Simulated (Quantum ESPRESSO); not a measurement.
# SrFeO3: parallel and opposed starts, part 3 of 3

Wanted: the moments of SrFeO3 and the energy of each order that was tried.

Quantum ESPRESSO 7.5; PBE with U = 4.5 eV on Fe d (ortho-atomic projectors); plane waves with GBRV 1.5 PBE potentials, no spin-orbit coupling.

So far, absolute magnetization (μB): step 2 (run 1, typed as ferro +) 4.31.

### 5. Start 4: antiferro q=(1/2,1/2,1/2) +−

The cell is doubled to 10 atoms to hold this order.

Contents of pw.in:

```
&CONTROL
  calculation = 'scf'
  prefix = 'pwscf'
  outdir = './tmp'
  pseudo_dir = './pseudo'
  disk_io = 'nowf'
/
&SYSTEM
  ibrav = 0
  celldm(1) = 8
  nat = 10
  ntyp = 4
  ecutwfc = 40
  ecutrho = 280
  nbnd = 58
  occupations = 'smearing'
  smearing = 'fd'
  degauss = 0.00367493
  nspin = 2
  starting_magnetization(1) = 0
  starting_magnetization(2) = 0.25
  starting_magnetization(3) = -0.25
  starting_magnetization(4) = 0
/
&ELECTRONS
  conv_thr = 2d-08
  electron_maxstep = 150
  mixing_beta = 0.3
/
ATOMIC_SPECIES
Sr     87.6200 sr_pbe_v1.uspp.F.UPF
Fe1    55.8450 fe_pbe_v1.5.uspp.F.UPF
Fe2    55.8450 fe_pbe_v1.5.uspp.F.UPF
O      15.9990 o_pbe_v1.2.uspp.F.UPF
CELL_PARAMETERS alat
   1.8088523628816    0.0000000000000    0.0000000000000
   0.9044261814408    0.9044261814408    0.0000000000000
   0.9044261814408    0.0000000000000    0.9044261814408
ATOMIC_POSITIONS crystal
Sr      0.0000000000    0.0000000000    0.0000000000
Sr      0.5000000000    0.0000000000    0.0000000000
Fe1     0.7500000000    0.5000000000    0.5000000000
Fe2     0.2500000000    0.5000000000    0.5000000000
O       0.5000000000    0.5000000000    0.5000000000
O       0.0000000000    0.5000000000    0.5000000000
O       0.0000000000    0.0000000000    0.5000000000
O       0.5000000000    0.0000000000    0.5000000000
O       0.0000000000    0.5000000000    0.0000000000
O       0.5000000000    0.5000000000    0.0000000000
K_POINTS automatic
3 6 6 0 0 0
HUBBARD {ortho-atomic}
U Fe1-3d 4.5000
U Fe2-3d 4.5000
```

The run is started by

```
$ OMP_NUM_THREADS=1 mpirun -n 4 pw.x -nk 4 -in pw.in > pw.out
```

Output:

```text
     [... lines left out ...]
Program PWSCF v.7.5 starts
     [... lines left out ...]
     number of atoms/cell      =           10
     [... lines left out ...]
     number of electrons       =        88.00
     number of Kohn-Sham states=           58
     kinetic-energy cutoff     =      40.0000  Ry
     charge density cutoff     =     280.0000  Ry
     scf convergence threshold =      2.0E-08
     [... lines left out ...]
     48 Sym. Ops., with inversion, found (24 have fractional translation)
     [... lines left out ...]
     number of k points=    10  Fermi-Dirac smearing, width (Ry)=  0.0037
     [... lines left out ...]
     iteration # 14     ecut=    40.00 Ry     beta= 0.30
     [... lines left out ...]
     Magnetic moment per site  (integrated on atomic sphere of radius R)
     atom   1 (R=0.264)  charge=  7.5411  magn= -0.0000
     atom   2 (R=0.264)  charge=  7.5411  magn= -0.0000
     atom   3 (R=0.187)  charge= 12.8226  magn=  3.3810
     atom   4 (R=0.187)  charge= 12.8226  magn= -3.3810
     atom   5 (R=0.187)  charge=  5.2827  magn= -0.0000
     atom   6 (R=0.187)  charge=  5.2827  magn= -0.0000
     atom   7 (R=0.187)  charge=  5.2828  magn= -0.0000
     atom   8 (R=0.187)  charge=  5.2828  magn= -0.0000
     atom   9 (R=0.187)  charge=  5.2828  magn= -0.0000
     atom  10 (R=0.187)  charge=  5.2828  magn= -0.0000
     [... lines left out ...]
     Tr[ns(  3)] (up, down, total) =   4.72214  1.05017  5.77231
     [... lines left out ...]
     Tr[ns(  4)] (up, down, total) =   1.05017  4.72214  5.77231
     [... lines left out ...]
     the Fermi energy is    10.6763 ev
!    total energy              =    -834.93485918 Ry
     estimated scf accuracy    <          2.1E-09 Ry
     smearing contrib. (-TS)   =      -0.00143701 Ry
     [... lines left out ...]
     total magnetization       =     0.00 Bohr mag/cell
     absolute magnetization    =     7.60 Bohr mag/cell
     convergence has been achieved in  14 iterations
```

It took 19 s on 4 MPI ranks of AMD EPYC 9R45, shared host; peak memory 0.81 GiB; 75 s of CPU time.

Read from the output:

```yaml
smearing_term_ts: 0.01955 eV
magnetization: 0 μB
absolute_magnetization: 7.604 μB
final_state: antiferromagnetic
largest_moment: 3.381 μB
```

### 6. Run 5, typed as no spin polarisation

Contents of pw.in:

```
&CONTROL
  calculation = 'scf'
  prefix = 'pwscf'
  outdir = './tmp'
  pseudo_dir = './pseudo'
  disk_io = 'nowf'
/
&SYSTEM
  ibrav = 0
  celldm(1) = 8
  nat = 5
  ntyp = 3
  ecutwfc = 40
  ecutrho = 280
  nbnd = 31
  occupations = 'smearing'
  smearing = 'fd'
  degauss = 0.00367493
/
&ELECTRONS
  conv_thr = 1d-08
  electron_maxstep = 150
  mixing_beta = 0.3
/
ATOMIC_SPECIES
Sr     87.6200 sr_pbe_v1.uspp.F.UPF
Fe     55.8450 fe_pbe_v1.5.uspp.F.UPF
O      15.9990 o_pbe_v1.2.uspp.F.UPF
CELL_PARAMETERS alat
   0.9044261814408    0.0000000000000    0.0000000000000
   0.0000000000000    0.9044261814408    0.0000000000000
   0.0000000000000    0.0000000000000    0.9044261814408
ATOMIC_POSITIONS crystal
Sr      0.0000000000    0.0000000000    0.0000000000
Fe      0.5000000000    0.5000000000    0.5000000000
O       0.0000000000    0.5000000000    0.5000000000
O       0.5000000000    0.0000000000    0.5000000000
O       0.5000000000    0.5000000000    0.0000000000
K_POINTS automatic
6 6 6 0 0 0
HUBBARD {ortho-atomic}
U Fe-3d 4.5000
```

Output:

```text
     [... lines left out ...]
Program PWSCF v.7.5 starts
     [... lines left out ...]
     number of atoms/cell      =            5
     [... lines left out ...]
     number of electrons       =        44.00
     number of Kohn-Sham states=           31
     kinetic-energy cutoff     =      40.0000  Ry
     charge density cutoff     =     280.0000  Ry
     scf convergence threshold =      1.0E-08
     [... lines left out ...]
     48 Sym. Ops., with inversion, found
     [... lines left out ...]
     number of k points=    20  Fermi-Dirac smearing, width (Ry)=  0.0037
     [... lines left out ...]
     iteration # 13     ecut=    40.00 Ry     beta= 0.30
     [... lines left out ...]
     Tr[ns(  2)] =   6.12229
     [... lines left out ...]
     the Fermi energy is    10.3109 ev
!    total energy              =    -417.29923959 Ry
     estimated scf accuracy    <          3.0E-10 Ry
     smearing contrib. (-TS)   =      -0.00585178 Ry
     [... lines left out ...]
     convergence has been achieved in  13 iterations
```

Run time: 3.6 s. Hardware: 4 MPI ranks; peak memory 0.4 GiB.

Numbers from this step:

```yaml
smearing_term_ts: 0.07962 eV
final_state: non-magnetic (no spin polarisation)
```

### 7. Energies of the orders

An order is kept where moments of 0.15 μB or more survive with the typed signs; meshes match where a doubled cell samples the same k points as the first cell.

Orders:

```
                       start        final state  typed order kept  energy over the lowest (meV a seeded atom)  largest site moment (μB)  net moment (μB a cell of the first run)  mesh matched  CPU time (s)
                     ferro +      ferromagnetic               yes                                           0                     3.505                                     4.08           yes         21.39
  antiferro q=(0,1/2,1/2) +-  antiferromagnetic               yes                                       198.2                     3.425                                        0           yes           116
    antiferro q=(0,0,1/2) +-  antiferromagnetic               yes                                       93.63                     3.453                                        0           yes         86.33
antiferro q=(1/2,1/2,1/2) +-  antiferromagnetic               yes                                       337.9                     3.381                                        0           yes          75.4
        no spin polarisation       non-magnetic                 -                                        2626                         0                                        0           yes         13.53
```

### 8. Occupations of the corrected shells in the lowest state

Occupations of the Hubbard shells:

```
block  type  shell  spin  electrons             occupation numbers
    2    Fe     3d    up      4.755  0.882 0.882 0.997 0.997 0.997
    2    Fe     3d  down     0.9622  0.144 0.144 0.144 0.266 0.266
```

### 9. What came out

```yaml
lowest_state_found: ferromagnetic (from ferro +)
largest_site_moment: 3.51 μB
next_state_with_moments: antiferromagnetic, 93.6 meV a seeded atom higher
state_without_moments_under_the_same_u: 2626 meV a seeded atom higher
```

**Reading.** Under a U the spinless run pays the Hubbard penalty of a partly filled shell, so its energy overstates what forming the moments gains. Only these 5 starts were compared; other wavevectors, canted and longer-period orders were not. A computed site moment is spin alone and hangs on the region that is counted: the program's spheres do not touch and miss the tail of the moment. Measured moments hold any orbital part as well, and belong to the order of the sample, which need not be the order of this run. In another run degenerate orbitals of a corrected shell are partly filled, so under the U its energy may be too high.

Comparison with the measured values:

```
        quantity  measured   in the sphere  projected shell
moment (Fe) (μB)      2.96  3.51 (+18.4 %)   3.79 (+28.1 %)
```

Measured values from arxiv:1207.0921 (2012).

How well it matches: For the moment, of the levels listed nearest comes in the sphere (+18.4 %) and farthest projected shell (+28.1 %). No cell relaxation is part of this session.

[Logs and program files are shortened in this print: banners, set-up blocks, solver, clock and traceback lines can be left out without a mark of their own.]

[Logs are printed without paths, hosts, clocks, repeated set-up lines and the standing remarks that a program may print on its own settings, such as how far it seeks lower states.]

[Hosts, paths, dates, database ids (printed as entryN), source tags and the programs' standing remarks are cut or masked in the printed files.]

[Where a cell is said to come from a database of computed structures, the database is the Materials Project.]
